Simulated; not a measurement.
## Collinear magnetic orders of EuGa4

Does EuGa4 prefer parallel or opposed moments?

Main program and level: unnamed code; PBE with U = 6 eV on Eu f; plane-wave spin-polarised DFT, collinear, default PAW files, self-consistent single point.

**Measured values to reproduce.**

“Magnetic structure of divalent europium compound EuGa4 studied by single crystal time-of-flight neutron diffraction” (2016, arxiv:1607.02239) reports for EuGa4, BaAl4-type tetragonal, by single-crystal TOF neutron diffraction refinement (Ga self-flux grown single crystal, 4.5 K): moment (ordered moment per Eu, within the basal plane) 6.4 ± 0.2 μB [measured at 4.5 K, not extrapolated to zero; Eu2+ form factor assumed, two-domain model …].

This is a report of a sequence of runs, with most program output left out.

The database entry behind the starting cell differs from later determinations by our own check (about 0.5 % long), so it need not match the best structure at ambient conditions.

**1. Starting point**

It takes space group I4/mmm (No. 139, tetragonal). Conventional cell: a = 4.420 Å, b = 4.420 Å, c = 10.720 Å, α = 90.00°, β = 90.00°, γ = 90.00°. Nearest to Eu lie 16 Ga at 3.38 to 3.47 Å. Ga has 8 Ga at 2.61 to 3.13 Å and 4 Eu at 3.47 Å nearest. Nearest to Ga lie 5 Ga at 2.57 to 2.61 Å and 4 Eu at 3.38 Å. Farther neighbours are not listed.

Coordinates:

```cif
data_structure
_symmetry_space_group_name_H-M 'P 1'
_symmetry_Int_Tables_number 1
_cell_length_a 6.2047
_cell_length_b 6.2047
_cell_length_c 6.2047
_cell_angle_alpha 138.268
_cell_angle_beta 138.268
_cell_angle_gamma 60.493
_cell_volume 104.72
loop_
_atom_site_label
_atom_site_type_symbol
_atom_site_fract_x
_atom_site_fract_y
_atom_site_fract_z
_atom_site_occupancy
Eu1 Eu 0.00000 0.00000 0.00000 1
Ga2 Ga 0.75000 0.25000 0.50000 1
Ga3 Ga 0.25000 0.75000 0.50000 1
Ga4 Ga 0.38000 0.38000 0.00000 1
Ga5 Ga 0.62000 0.62000 0.00000 1
```

**2. Run 1 (ferro +)**

The first start has every moment pointing the same way.

Input file input.yaml:

```yaml
crystal:
  lattice:
    - [-2.21, 2.21, 5.36]
    - [2.21, -2.21, 5.36]
    - [2.21, 2.21, -5.36]
  atoms:
    - { symbol: Eu, position: [0.0, 0.0, 0.0], spin: 7.0 }
    - { symbol: Ga, position: [0.75, 0.25, 0.5] }
    - { symbol: Ga, position: [0.25, 0.75, 0.5] }
    - { symbol: Ga, position: [0.38, 0.38, 0.0] }
    - { symbol: Ga, position: [0.62, 0.62, 0.0] }
magnetization:
  spin_polarized: true
kpoints:
  mp_grid: { grid: [14, 14, 14] }
hamiltonian:
  xc: pbe
  hubbard: { sites: [{ species: Eu, l: f, u_eff: 6.0 }] }
scf:
  occupations: { method: fermi_dirac, width: 0.15 }
  lower_state_search: "off"
checkpoint:
  write: ground.run
  compress: false
  write_wavefunctions: false
  write_every: 100000
```

The run is started by

```bash
$ dft run input.yaml --threads 4 --pin off --max-ram 8192MiB --backend cpu --events-out ev --progress --plain --runs-dir out
```

Elapsed: 82 s, on 4 threads of Arm Neoverse V2, shared host; peak memory 2.1 GiB; 4.5 min of CPU time.

Site moment by atom:

```tsv
atom	site moment (μB)
Eu1	6.95
Ga2	-0.01
Ga3	-0.01
Ga4	-0.01
Ga5	-0.01
```

The run ends ferromagnetic, with moments up to 6.95 μB.

**3. Start 2: antiferro q=(0,0,1/2) +−**

Wavevectors q are in fractions of the reciprocal vectors of the first cell as typed.

Opposed moments come next; the k mesh has the same density, so that energies compare.

This order needs a doubled cell of 10 atoms.

input.yaml, the sections that differ from step 2:

```yaml
crystal:
  lattice:
    - [-2.21, 2.21, 5.36]
    - [2.21, -2.21, 5.36]
    - [4.42, 4.42, -10.72]
  atoms:
    - { symbol: Eu, position: [0.0, 0.0, 0.0], spin: 7.0 }
    - { symbol: Eu, position: [0.0, 0.0, 0.5], spin: -7.0 }
    - { symbol: Ga, position: [0.75, 0.25, 0.25] }
    - { symbol: Ga, position: [0.75, 0.25, 0.75] }
    - { symbol: Ga, position: [0.25, 0.75, 0.25] }
    - { symbol: Ga, position: [0.25, 0.75, 0.75] }
    - { symbol: Ga, position: [0.38, 0.38, 0.0] }
    - { symbol: Ga, position: [0.38, 0.38, 0.5] }
    - { symbol: Ga, position: [0.62, 0.62, 0.0] }
    - { symbol: Ga, position: [0.62, 0.62, 0.5] }
kpoints:
  mp_grid: { grid: [14, 14, 7] }
# magnetization, hamiltonian, scf, checkpoint: as in step 2
```

The job ended after 3 min (4 threads; peak memory 6.1 GiB; 12 min of CPU time).

Site moment by atom:

```tsv
atom	site moment (μB)
Eu1	6.95
Eu2	-6.95
Ga3	0.00
Ga4	0.00
Ga5	0.00
Ga6	0.00
Ga7	0.00
Ga8	0.00
Ga9	0.00
Ga10	0.00
```

The run ends antiferromagnetic, with moments up to 6.95 μB.

**4. Start 3: antiferro q=(0,1/2,0) +−**

The cell is doubled to 10 atoms to hold this order.

This run holds the same structure in another cell (b 6.205 → 12.409 Å, c 12.409 → 6.205 Å).

input.yaml, the sections that differ from step 3:

```yaml
crystal:
  lattice:
    - [-2.21, 2.21, 5.36]
    - [4.42, -4.42, 10.72]
    - [2.21, 2.21, -5.36]
  atoms:
    - { symbol: Eu, position: [0.0, 0.0, 0.0], spin: 7.0 }
    - { symbol: Eu, position: [0.0, 0.5, 0.0], spin: -7.0 }
    - { symbol: Ga, position: [0.75, 0.125, 0.5] }
    - { symbol: Ga, position: [0.75, 0.625, 0.5] }
    - { symbol: Ga, position: [0.25, 0.375, 0.5] }
    - { symbol: Ga, position: [0.25, 0.875, 0.5] }
    - { symbol: Ga, position: [0.38, 0.19, 0.0] }
    - { symbol: Ga, position: [0.38, 0.69, 0.0] }
    - { symbol: Ga, position: [0.62, 0.31, 0.0] }
    - { symbol: Ga, position: [0.62, 0.81, 0.0] }
kpoints:
  mp_grid: { grid: [14, 7, 14] }
# magnetization, hamiltonian, scf, checkpoint: as in step 3
```

Wall time 4.3 min (4 threads); peak memory 7.8 GiB.

The run was cut off at the time limit after its SCF loop had closed; no result of it is taken.

**5. Order 4, typed as antiferro q=(1/2,1/2,1/2) +−**

A self-consistent run from these starting moments shows which magnetic state they lead to.

This order needs a doubled cell of 10 atoms.

This run holds the same structure in another cell (a 6.205 → 12.409 Å, b 6.205 → 10.720 Å, c 12.409 → 4.420 Å, α 138.3 → 90.0°, β 138.3 → 69.1°, γ 60.5 → 30.2°).

input.yaml, the sections that differ from step 4:

```yaml
crystal:
  lattice:
    - [-4.42, 4.42, 10.72]
    - [0.0, 0.0, 10.72]
    - [0.0, 4.42, 0.0]
  atoms:
    - { symbol: Eu, position: [0.0, 0.0, 0.0], spin: 7.0 }
    - { symbol: Eu, position: [0.5, 0.0, 0.0], spin: -7.0 }
    - { symbol: Ga, position: [0.0, 0.25, 0.5] }
    - { symbol: Ga, position: [0.5, 0.25, 0.5] }
    - { symbol: Ga, position: [0.5, 0.75, 0.5] }
    - { symbol: Ga, position: [0.0, 0.75, 0.5] }
    - { symbol: Ga, position: [0.0, 0.38, 0.0] }
    - { symbol: Ga, position: [0.5, 0.38, 0.0] }
    - { symbol: Ga, position: [0.0, 0.62, 0.0] }
    - { symbol: Ga, position: [0.5, 0.62, 0.0] }
kpoints:
  mp_grid: { grid: [7, 14, 14] }
# magnetization, hamiltonian, scf, checkpoint: as in step 4
```

Wall time 1.9 min (4 threads); peak memory 4.1 GiB; 7.7 min of CPU time.

The run ends antiferromagnetic, with moments up to 6.96 μB, 0.638 meV an atom below the first run in free energy.

**6. Energies of the orders**

Lowest of the starts tried; no proof of the ground state. Ranking, by row:

```tsv
typed order	final state	order kept	energy over the lowest (meV an atom)	energy (meV a magnetic atom)	largest moment (μB)	net moment (μB a cell)	atoms
antiferro q=(1/2,1/2,1/2) +-	antiferromagnetic	yes	0	0	6.961	0	10
ferro +	ferromagnetic	yes	0.638	3.19	6.95	7.033	5
antiferro q=(0,0,1/2) +-	antiferromagnetic	yes	0.675	3.376	6.955	0	10
```

**7. Outcome**

```json
{
 "lowest state found": "antiferromagnetic (typed antiferro q=(1/2,1/2,1/2) +−)",
 "largest site moment in that state": "6.96 μB",
 "net moment a cell in that state": "0 μB",
 "next state": "ferromagnetic, 3.19 meV a magnetic atom higher"
}
```

What this shows: Of the runs that finished, the antiferromagnetic state from the start «antiferro q=(1/2,1/2,1/2) +−» lies lowest, with moments up to 6.96 μB, 3.2 meV a magnetic atom below the next, a ferromagnetic state. The moments on Eu change by no more than 1 % between the orders, so they keep their size. Not in the ranking, since the run did not finish: «antiferro q=(0,1/2,0) +−».

**Limits.** Only free energies at a smearing of 0.15 eV are compared; with states at the Fermi level the differences shift at zero width. Only the starts of this study were tried, which is no proof of the ground state: further patterns and wavevectors are not in the ranking. Computed site moments are spin alone, inside a sphere; measured ones hold the orbital part as well. The cell is a database entry; whether it is the phase that this substance takes at low temperature was not checked, so the results belong to this structure alone. The program's own search for lower states was off in the run that this rests on. The 4f shell is half filled, so it carries no orbital moment to first order.

Computed beside measured:

| quantity | measured | PBE with U = 6 eV on Eu f |
| --- | --- | --- |
| moment (Eu) (μB) | 6.4 | 6.96 (+8.8 %) |

Measured values from arxiv:1607.02239 (2016).

How well it matches: The moment is off by +8.8 %. No cell relaxation is part of this session.

[Logs and program files are shortened in this print: banners, set-up blocks, solver, clock and traceback lines can be left out without a mark of their own.]

[Logs are printed without paths, hosts, clocks, repeated set-up lines and the standing remarks that a program may print on its own settings, such as how far it seeks lower states.]

[Hosts, paths, dates, database ids (printed as entryN), source tags and the programs' standing remarks are cut or masked in the printed files.]

[Where a cell is said to come from a database of computed structures, the database is the Materials Project.]
